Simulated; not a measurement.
## Charge state −1 of Ca_La in LaVO4 (I4_1/amd)

Wanted: the geometry of Ca_La at charge −1 in LaVO4 (I4_1/amd), and the states that it brings. We take a cell of 24 host atoms with 1 La taken out and 1 Ca put in.

Method: plane-wave PAW DFT, LDA; relaxation and single points of a defect supercell at fixed charge in a uniform background.

## Step 1: Starting point

The cell holds 24 atoms: 3 La, 1 Ca, 4 V and 16 O. Its edges and angles: a = 7.354 Å, b = 7.354 Å, c = 6.443 Å, α = 90.0°, β = 90.0°, γ = 90.0°. It derives from LaVO4 (space group I4_1/amd). Nearest the centre at fractional (0.500, 0.500, 0.500): Ca2 at 0.00 Å, O12 at 2.43 Å, O20 at 2.43 Å, O13 at 2.43 Å, O22 at 2.43 Å, O23 at 2.51 Å, O10 at 2.51 Å, O16 at 2.51 Å. The cell carries charge −1.

Screening for the image-charge correction: ε∞ = (3.93, 3.93, 4.89), ε0 = (10.92, 10.92, 15.62), from a response run on this crystal (DFPT, PBEsol) at that run's own cell.

The cell's shortest repeat is 6.4 Å.

## Step 2: Relaxing the atoms, LDA

Random displacements of about 0.03 Å break the site symmetry at the start, so that the relaxation can reach a distorted minimum if there is one. Forces are taken at one point at (¼, ¼, ¼). The cell holds 1 electron more than the neutral one, with a uniform background that keeps it neutral on the whole.

Input file qm1.relax/input.yaml:

```yaml
crystal:
  lattice:
    - [7.3538425, 0.0, 0.0]
    - [0.0, 7.3538425, 0.0]
    - [0.0, 0.0, 6.44333758]
  atoms:
    - { symbol: La, position: [0.0, 0.0, 0.0] }
    - { symbol: Ca, position: [0.5, 0.5, 0.5] }
    - { symbol: La, position: [0.0, 0.5, 0.25] }
    - { symbol: La, position: [0.5, 0.0, 0.75] }
    - { symbol: V, position: [0.0, 0.5, 0.75] }
    - { symbol: V, position: [0.5, 0.0, 0.25] }
    - { symbol: V, position: [0.0, 0.0, 0.5] }
    - { symbol: V, position: [0.5, 0.5, 0.0] }
    - { symbol: O, position: [0.0, 0.17800655, 0.3318451] }
    - { symbol: O, position: [0.5, 0.67800655, 0.8318451] }
    - { symbol: O, position: [0.32199345, 0.0, 0.0818451] }
    - { symbol: O, position: [0.82199345, 0.5, 0.5818451] }
    - { symbol: O, position: [0.17800655, 0.5, 0.5818451] }
    - { symbol: O, position: [0.67800655, 0.0, 0.0818451] }
    - { symbol: O, position: [0.0, 0.82199345, 0.3318451] }
    - { symbol: O, position: [0.5, 0.32199345, 0.8318451] }
    - { symbol: O, position: [0.17800655, 0.0, 0.6681549] }
    - { symbol: O, position: [0.67800655, 0.5, 0.1681549] }
    - { symbol: O, position: [0.0, 0.32199345, 0.9181549] }
    - { symbol: O, position: [0.5, 0.82199345, 0.4181549] }
    - { symbol: O, position: [0.0, 0.67800655, 0.9181549] }
    - { symbol: O, position: [0.5, 0.17800655, 0.4181549] }
    - { symbol: O, position: [0.32199345, 0.5, 0.1681549] }
    - { symbol: O, position: [0.82199345, 0.0, 0.6681549] }
  host:
    repeats: [1, 1, 1]
    atoms:
      - { symbol: La, position: [0.0, 0.0, 0.0] }
      - { symbol: La, position: [0.5, 0.5, 0.5] }
      # ... 22 more atoms of the perfect host
total_charge: -1
basis:
  ecutwfc: 420
  xc_grid: 2
hamiltonian:
  xc: lda
  pseudopotentials: { kind: paw, paw: { folder: soft_1 }, xc_functional: pbe }
kpoints:
  mp_grid: { grid: [1, 1, 1], shift: [0.25, 0.25, 0.25] }
scf:
  occupations: { method: fixed }
  max_iter: 80
output:
  forces: true
  charged_corrections:
    epsilon: [3.93, 3.93, 4.89]
    static_epsilon: [10.92, 10.92, 15.62]
    defect_position: [0.5, 0.5, 0.5]
relax:
  f_tol: 0.02
  max_steps: 80
  random_displacement: { amplitude: 0.03, seed: 3725 }
checkpoint:
  write: "../qm1.relax.run"
  compress: false
  write_wavefunctions: true
  write_every: 100000
```

On the command line:

```
dft run input.yaml --threads 8 --pin off --max-ram 15073MiB --backend cpu --events-out ev --progress --plain --runs-dir out
```

Numbers of over 12 decimals in the logs are rounded to 6 here.

Output:

```text
[... repeated set-up lines and file paths are left out, and long positions are rounded to six places ...]
Engine: dft, aarch64-unknown-linux-gnu
Pseudopotentials: kind: paw
Pseudopotential: La, paw, valence charge 11, recommended cutoff 420 eV (normal), soft_1/La.paw
Pseudopotential: Ca, paw, valence charge 10, recommended cutoff 420 eV (normal), soft_1/Ca.paw
Pseudopotential: V, paw, valence charge 13, recommended cutoff 420 eV (normal), soft_1/V.paw
Pseudopotential: O, paw, valence charge 6, recommended cutoff 420 eV (normal), soft_1/O.paw
Functional definition: SPW92
  exchange = slater_x
  correlation = pw_c
Crystal: 24 atoms, lattice volume = 348.449 Å³
Basis set: ecut = 420 eV, 6893 PW (Γ), exchange–correlation on 100×100×90 points (8 copies of the dense FFT grid, shifted against one another)
Bands: 120, of which v1, the nominal top of the filled ones, is band 96 counted from 1 (95 counted from 0)
Symmetry: 1 space group operations
k-points: 1
Non-local potential: La, projectors of the file, l = 0: 3, l = 1: 2, l = 2: 2, l = 3: 3
Non-local potential: Ca, projectors of the file, l = 0: 3, l = 1: 2, l = 2: 2
Non-local potential: V, projectors of the file, l = 0: 3, l = 1: 2, l = 2: 3, l = 3: 1
Non-local potential: O, projectors of the file, l = 0: 2, l = 1: 2, l = 2: 1
PAW form: soft (Blöchl's): semilocal exchange-correlation on the pseudo side does not see the compensation charge
PAW frozen core: La, regenerated for the run's functional, and the local potential with it (the file was generated under x = pbe(κ = 0.804, μ = 0.219515), c = pbe(β = 0.066725))
PAW frozen core: Ca, regenerated for the run's functional, and the local potential with it (the file was generated under x = pbe(κ = 0.804, μ = 0.219515), c = pbe(β = 0.066725))
PAW frozen core: V, regenerated for the run's functional, and the local potential with it (the file was generated under x = pbe(κ = 0.804, μ = 0.219515), c = pbe(β = 0.066725))
PAW frozen core: O, regenerated for the run's functional, and the local potential with it (the file was generated under x = pbe(κ = 0.804, μ = 0.219515), c = pbe(β = 0.066725))
PAW one-centre angular grid: La, 590 points (default); XC on 64 Gauss nodes
PAW one-centre angular grid: Ca, 110 points (default); XC on 64 Gauss nodes
PAW one-centre angular grid: V, 590 points (default); XC on 64 Gauss nodes
PAW one-centre angular grid: O, 110 points (default); XC on 64 Gauss nodes
Initial density: superposition of atomic densities (chi_scale 0.1, normalization cell, long waves kept (reshape's long-wave potential 0.02 eV rms))
Initial wavefunctions: pseudopotential atomic-orbital guess
Functional: x = slater, c = lda
SCF iter   1: F=—  HF=-40354.988080 eV  |F-HF|=—  |Δ(HF+E_count)|=         —  Δρ=5.37e-2  dr2=1.42e1  ethr=3.10e-3  ⟨swp⟩=4.0  Hψ=345  notcnv=0  defer=13
preconditioner: auto → Resta (q_TF=auto, 2.470 Å⁻¹)  ε∞=6.6  [insulator: Δε(μ)=2.665 eV  Ē_g=10.377 eV  n_scr=84 (ndim 8)  ℏωp=24.5 eV  f_vac=0.000  ε∞_Penn≈6.6]
SCF iter   2: F=—  HF=-40352.114810 eV  |F-HF|=—  |Δ(HF+E_count)|=    2.87e0  Δρ=2.90e-2  dr2=4.23e0  ethr=3.10e-3  ⟨swp⟩=3.0  Hψ=238  notcnv=0  defer=22
SCF iter   3: F=—  HF=-40351.365613 eV  |F-HF|=—  |Δ(HF+E_count)|=   7.49e-1  Δρ=2.52e-2  dr2=3.12e0  ethr=2.20e-3  ⟨swp⟩=4.0  Hψ=210  notcnv=0  defer=21
SCF iter   4: F=—  HF=-40350.911724 eV  |F-HF|=—  |Δ(HF+E_count)|=   4.54e-1  Δρ=1.67e-2  dr2=1.05e0  ethr=1.62e-3  ⟨swp⟩=3.0  Hψ=231  notcnv=0  defer=22
SCF iter   5: F=—  HF=-40350.746211 eV  |F-HF|=—  |Δ(HF+E_count)|=   1.66e-1  Δρ=3.74e-3  dr2=7.61e-2  ethr=5.47e-4  ⟨swp⟩=3.0  Hψ=162  notcnv=0  defer=19
SCF iter   6: F=—  HF=-40350.747745 eV  |F-HF|=—  |Δ(HF+E_count)|=   1.53e-3  Δρ=3.49e-3  dr2=4.28e-2  ethr=3.97e-5  ⟨swp⟩=3.0  Hψ=216  notcnv=0  defer=22
SCF iter   7: F=—  HF=-40350.742897 eV  |F-HF|=—  |Δ(HF+E_count)|=   4.85e-3  Δρ=1.04e-3  dr2=4.14e-3  ethr=2.23e-5  ⟨swp⟩=2.0  Hψ=166  notcnv=0  defer=22
SCF iter   8: F=—  HF=-40350.742960 eV  |F-HF|=—  |Δ(HF+E_count)|=   6.32e-5  Δρ=1.06e-3  dr2=4.48e-3  ethr=2.16e-6  ⟨swp⟩=2.0  Hψ=209  notcnv=0  defer=22
SCF iter   9: F=—  HF=-40350.742524 eV  |F-HF|=—  |Δ(HF+E_count)|=   4.36e-4  Δρ=1.82e-4  dr2=1.36e-4  ethr=2.16e-6  ⟨swp⟩=2.0  Hψ=155  notcnv=0  defer=22
SCF iter  10: F=—  HF=-40350.742566 eV  |F-HF|=—  |Δ(HF+E_count)|=   4.18e-5  Δρ=1.39e-4  dr2=7.16e-5  ethr=7.11e-8  ⟨swp⟩=2.0  Hψ=187  notcnv=0  defer=22
SCF iter  11: F=—  HF=-40350.742564 eV  |F-HF|=—  |Δ(HF+E_count)|=   1.71e-6  Δρ=8.92e-5  dr2=3.17e-5  ethr=3.73e-8  ⟨swp⟩=2.0  Hψ=171  notcnv=0  defer=22
SCF iter  12: F=-40350.742559 eV  HF=-40350.742561 eV  |F-HF|=2.82e-6  |Δ(HF+E_count)|=   2.87e-6  Δρ=3.35e-5  dr2=4.93e-6  ethr=5.21e-9  ⟨swp⟩=3.0  Hψ=373  notcnv=0
SCF 1 converged in 12 iterations: F = -40350.742559 eV  dr2 = 4.93e-6
  greatest PAW one-centre occupation: 1.000 electrons in one spin orbital (limit 2), on the V atom at site 7 (counted from 0), in its partial waves of l = 0
relax step   1: F+E_penalty+E_count = -40350.74255857 eV  Δ(F+E_penalty+E_count) = +0.000e0 eV  max|allowed force component| = 1.637e0 eV/Å  Δτ_max = 0.0000 Å  (12 SCF iters, dr2 threshold 1.00e-5 eV, accepted)
[... the SCF cycles and remarks between the steps are left out from here to the last step ...]
relax step   2: F+E_penalty+E_count = -40350.90561074 eV  Δ(F+E_penalty+E_count) = -1.631e-1 eV  max|allowed force component| = 6.814e-1 eV/Å  Δτ_max = 0.0657 Å  (6 SCF iters, dr2 threshold 1.00e-4 eV, accepted)
relax step   3: F+E_penalty+E_count = -40350.93929459 eV  Δ(F+E_penalty+E_count) = -3.368e-2 eV  max|allowed force component| = 3.873e-1 eV/Å  Δτ_max = 0.0382 Å  (6 SCF iters, dr2 threshold 2.90e-5 eV, accepted)
relax step   4: F+E_penalty+E_count = -40350.95909015 eV  Δ(F+E_penalty+E_count) = -1.980e-2 eV  max|allowed force component| = 2.293e-1 eV/Å  Δτ_max = 0.0677 Å  (6 SCF iters, dr2 threshold 2.60e-5 eV, accepted)
relax step   5: F+E_penalty+E_count = -40350.96494632 eV  Δ(F+E_penalty+E_count) = -5.856e-3 eV  max|allowed force component| = 2.742e-2 eV/Å  Δτ_max = 0.0173 Å  (5 SCF iters, dr2 threshold 1.70e-5 eV, accepted)
relax step   6: F+E_penalty+E_count = -40350.96383314 eV  Δ(F+E_penalty+E_count) = +1.113e-3 eV  max|allowed force component| = 5.416e-2 eV/Å  Δτ_max = 0.0155 Å  (8 SCF iters, rejected (line search))
SCF iter   1: F=—  HF=-40350.966136 eV  |F-HF|=—  |Δ(HF+E_count)|=         —  Δρ=9.75e-4  dr2=2.04e-3  ethr=9.89e-6  ⟨swp⟩=6.0  Hψ=242  notcnv=0  defer=22
SCF iter   2: F=—  HF=-40350.965886 eV  |F-HF|=—  |Δ(HF+E_count)|=   2.50e-4  Δρ=5.35e-4  dr2=4.87e-4  ethr=1.06e-6  ⟨swp⟩=2.0  Hψ=176  notcnv=0  defer=22
SCF iter   3: F=—  HF=-40350.965832 eV  |F-HF|=—  |Δ(HF+E_count)|=   5.41e-5  Δρ=2.74e-4  dr2=1.80e-4  ethr=2.53e-7  ⟨swp⟩=2.0  Hψ=153  notcnv=0  defer=17
SCF iter   4: F=—  HF=-40350.965810 eV  |F-HF|=—  |Δ(HF+E_count)|=   2.19e-5  Δρ=4.02e-5  dr2=4.97e-6  ethr=9.39e-8  ⟨swp⟩=2.0  Hψ=144  notcnv=0  defer=15
SCF iter   5: F=—  HF=-40350.965112 eV  |F-HF|=—  |Δ(HF+E_count)|=   6.99e-4  Δρ=4.19e-5  dr2=6.65e-6  ethr=2.59e-9  ⟨swp⟩=2.0  Hψ=194  notcnv=0  defer=15
SCF iter   6: F=—  HF=-40350.965111 eV  |F-HF|=—  |Δ(HF+E_count)|=   6.27e-7  Δρ=1.65e-5  dr2=1.07e-6  ethr=2.59e-9  ⟨swp⟩=2.0  Hψ=185  notcnv=0  defer=15
SCF iter   7: F=—  HF=-40350.965111 eV  |F-HF|=—  |Δ(HF+E_count)|=   8.41e-8  Δρ=6.18e-6  dr2=1.37e-7  ethr=5.56e-10  ⟨swp⟩=2.0  Hψ=150  notcnv=0  defer=15
SCF iter   8: F=-40350.965111 eV  HF=-40350.965111 eV  |F-HF|=4.44e-10  |Δ(HF+E_count)|=   2.07e-9  Δρ=1.61e-6  dr2=1.20e-8  ethr=5.21e-11  ⟨swp⟩=4.0  Hψ=353  notcnv=0
SCF 7 converged in 8 iterations: F = -40350.965111 eV  dr2 = 1.20e-8
relax step   7: F+E_penalty+E_count = -40350.96511098 eV  Δ(F+E_penalty+E_count) = -1.647e-4 eV  max|allowed force component| = 9.023e-3 eV/Å  Δτ_max = 0.0054 Å  (8 SCF iters, accepted)
NSCF: frozen V_eff on 1 k-points
the band table was solved once a step of the walk had ended and its energy, with any forces and stress, was formed, with the checks that follow a solve (642 applications of the Hamiltonian). They found nothing against the state; [...]
SCF converged after 8 iterations
Free energy (F): -40350.965111 eV
Harris-Foulkes:  -40350.965111 eV  (|F-HF|=4.44e-10)
Internal energy: -40350.965111 eV  (E = F + TS)
E sigma→0 (E₀):  -40350.965111 eV
Fermi energy:    5.426857 eV
--- Per-component energies (eV) ---
  E_band       = -1624.294416
  E_kinetic    = 4680.005756
  E_local      = -15184.980247  (includes V_loc(G=0)·N_el)
  E_nonlocal   = 1572.744283
  E_hartree    = 5897.052489
  E_xc         = -2140.688374
  E_vxc        = -2628.725102  (∫ρ·V_xc dr)
  E_paw        = -23273.555393  (= ΣΔE_a)
  E_vpaw       = -1857.459850  (= ΣTr[D̂ρ^β])
  E_aug_tail   = 0.017212  (compensation charges beyond the density's cutoff)
  E_ewald      = -11905.744825
  E_core_change = 4.183989  (= ΣΔE_core)
  E_smearing   = -0.000000  (= −TS)
  E_closure    = 0.000000  (closes the sum)
  E_deformation_potential = -15.994963  (in the stress; not in F)
  Σ components = -40350.965111   (vs F -40350.965111, Δ=0.00e0)
--- Forces (eV/Å), atoms counted from 1 ---
  atom   1  La    -0.00126760    -0.00220942     0.00165113
  atom   2  Ca    -0.00081669    -0.00239257    -0.00214522
  atom   3  La     0.00384622     0.00204759     0.00277056
  atom   4  La    -0.00248480     0.00210336     0.00322502
  atom   5  V     -0.00073635     0.00533449    -0.00314635
  atom   6  V      0.00261374     0.00902111    -0.00756098
  atom   7  V     -0.00294944     0.00030383     0.00248673
  atom   8  V      0.00337082    -0.00122320    -0.00434361
  atom   9  O     -0.00056883    -0.00095418     0.00000129
  atom  10  O     -0.00007945    -0.00035447     0.00054906
  atom  11  O     -0.00184838    -0.00157995    -0.00110490
  atom  12  O      0.00117826     0.00152543     0.00187359
  atom  13  O     -0.00022275     0.00086492    -0.00219228
  atom  14  O     -0.00144256    -0.00323378     0.00059907
  atom  15  O      0.00087392    -0.00191139    -0.00248134
  atom  16  O      0.00066506     0.00312641     0.00286104
  atom  17  O      0.00049840     0.00096932    -0.00088610
  atom  18  O      0.00170460     0.00217645     0.00221803
  atom  19  O     -0.00143742    -0.00271058     0.00099190
  atom  20  O     -0.00066300    -0.00375383     0.00249391
  atom  21  O      0.00019287    -0.00248757    -0.00070599
  atom  22  O     -0.00010139    -0.00455249     0.00014205
  atom  23  O     -0.00161188     0.00011865     0.00204356
  atom  24  O      0.00124773    -0.00027122     0.00066105
  max |Σ_I F_I| component: 4.31e-5 eV/Å
--- Charged-cell corrections in eV (Makov–Payne, q = -1.000 e, ε = [10.920, 10.920, 15.620]) ---
  F (periodic)     = -40350.965111  (uncorrected; the corrections below are reported, never added to it)
  E_corr1          = +0.228118  (monopole, q²α_M/2ε̄L, of the cell on which ε is isotropic)
  F Makov-Payne    = -40350.736993  (F + E_corr1; no measured alignment; for a localised charge, not one spread in a band: unchecked)
  no potential alignment in this run, which stands beside a crystal: run the host's input off dft write-host-input, and read the two finished runs by dft place-levels (neither reads a slab, a wire or a sheet, whose cell leaves a vacuum)
--- Band table (eV) ---
  k-point 0: bands = ["-57.5814", "-57.2482", "-57.2476", "-56.9794", [... 112 left out ...] "10.9785", "11.0266", "11.0668", "11.1084"]
--- Relaxed structure (7 steps of the walk, 6 accepted, 0 SCFs on fresh bases) ---
  F+E_penalty+E_count = -40350.96511098 eV   max|allowed force component| = 9.023e-3 eV/Å
  atoms:
    - { symbol: La, position: [0.000572, 0.000723, -0.000643] }
    - { symbol: Ca, position: [0.499981, 0.500775, 0.499493] }
    - { symbol: La, position: [-0.000288, 0.500685, 0.248204] }
    - { symbol: La, position: [0.500555, 0.000811, 0.750537] }
    - { symbol: V, position: [-0.000581, 0.501026, 0.745961] }
    - { symbol: V, position: [0.500179, 0.001286, 0.252873] }
    - { symbol: V, position: [0.001059, 0.000226, 0.499364] }
    - { symbol: V, position: [0.500004, 0.500496, -0.000632] }
    - { symbol: O, position: [0.001985, 0.178170, 0.332303] }
    - { symbol: O, position: [0.501256, 0.681459, 0.834512] }
    - { symbol: O, position: [0.321071, 0.001116, 0.082013] }
    - { symbol: O, position: [0.821245, 0.501507, 0.580236] }
    - { symbol: O, position: [0.178299, 0.501936, 0.581792] }
    - { symbol: O, position: [0.680156, 0.001673, 0.083739] }
    - { symbol: O, position: [0.001346, 0.823080, 0.330551] }
    - { symbol: O, position: [0.500492, 0.320913, 0.831943] }
    - { symbol: O, position: [0.178155, -0.000507, 0.668297] }
    - { symbol: O, position: [0.679652, 0.499640, 0.166642] }
    - { symbol: O, position: [-0.000528, 0.321096, 0.915086] }
    - { symbol: O, position: [0.499513, 0.822412, 0.417083] }
    - { symbol: O, position: [-0.000683, 0.680186, 0.916806] }
    - { symbol: O, position: [0.499311, 0.179498, 0.418489] }
    - { symbol: O, position: [0.319098, 0.499681, 0.164246] }
    - { symbol: O, position: [0.823075, -0.000352, 0.666370] }
```

Wall time 6.8 s (8 threads of Arm Neoverse V2, shared host); peak memory 0.61 GiB; 41 s of CPU time.

Relaxation path:

```
step  energy less that of the first step (eV)  largest force component (eV/Å)
   1                                   0.0000                          1.6374
   2                                  -0.1631                          0.6814
   3                                  -0.1967                          0.3873
   4                                  -0.2165                          0.2293
   5                                  -0.2224                          0.0274
   6                                  -0.2213                          0.0542
   7                                  -0.2226                          0.0090
```

Relaxation step 6 was tried and not accepted.

The atoms that moved most (Å, from the sites as typed, ahead of the random displacement, the mean shift of all atoms taken out):

| atom | dx | dy | dz | length |
| --- | --- | --- | --- | --- |
| O23 | -0.023 | -0.008 | -0.021 | 0.032 |
| O10 | 0.008 | 0.020 | 0.021 | 0.030 |
| V5 | -0.006 | 0.002 | -0.022 | 0.023 |
| V6 | 0.000 | 0.004 | 0.022 | 0.023 |
| O14 | 0.014 | 0.007 | 0.016 | 0.023 |
| O19 | -0.005 | -0.012 | -0.016 | 0.021 |
| O9 | 0.013 | -0.004 | 0.007 | 0.015 |
| O18 | 0.011 | -0.008 | -0.006 | 0.014 |

Final coordinates:

```xyz
24
Lattice="7.3538 0.0000 0.0000 0.0000 7.3538 0.0000 0.0000 0.0000 6.4433" Properties=species:S:1:pos:R:3 pbc="T T T"
La    0.0042    0.0053   -0.0041
Ca    3.6768    3.6826    3.2184
La   -0.0021    3.6820    1.5993
La    3.6810    0.0060    4.8360
V    -0.0043    3.6845    4.8065
V     3.6782    0.0095    1.6293
V     0.0078    0.0017    3.2176
V     3.6769    3.6806   -0.0041
O     0.0146    1.3102    2.1411
O     3.6862    5.0113    5.3770
O     2.3611    0.0082    0.5284
O     6.0393    3.6880    3.7387
O     1.3112    3.6912    3.7487
O     5.0018    0.0123    0.5396
O     0.0099    6.0528    2.1299
O     3.6805    2.3599    5.3605
O     1.3101   -0.0037    4.3061
O     4.9981    3.6743    1.0737
O    -0.0039    2.3613    5.8962
O     3.6733    6.0479    2.6874
O    -0.0050    5.0020    5.9073
O     3.6719    1.3200    2.6965
O     2.3466    3.6746    1.0583
O     6.0528   -0.0026    4.2936
```

The largest force component ends at 0.0090 eV/Å, within the tolerance of 0.02 eV/Å. The energy fell by 0.22 eV, counted from the randomly displaced start.

Neighbours of Ca2 at the end:

```
atom  distance (Å)
 O12         2.419
 O22         2.420
 O20         2.424
 O13         2.424
 O16         2.518
 O18         2.519
 O10         2.535
 O23         2.537
```

[end of part 1 of 2]

[Logs are printed without paths, hosts, clocks, repeated set-up lines and the standing remarks that a program may print on its own settings, such as how far it seeks lower states.]

[Hosts, paths, dates, database ids (printed as entryN), source tags and the programs' standing remarks are cut or masked in the printed files.]

[A defect's name tells the site on which it was built; relaxed atoms can leave that site.]

[For some hosts the program warned that the k-mesh of the response run may be too coarse for force constants and the static dielectric constant; such warnings are not shown here.]
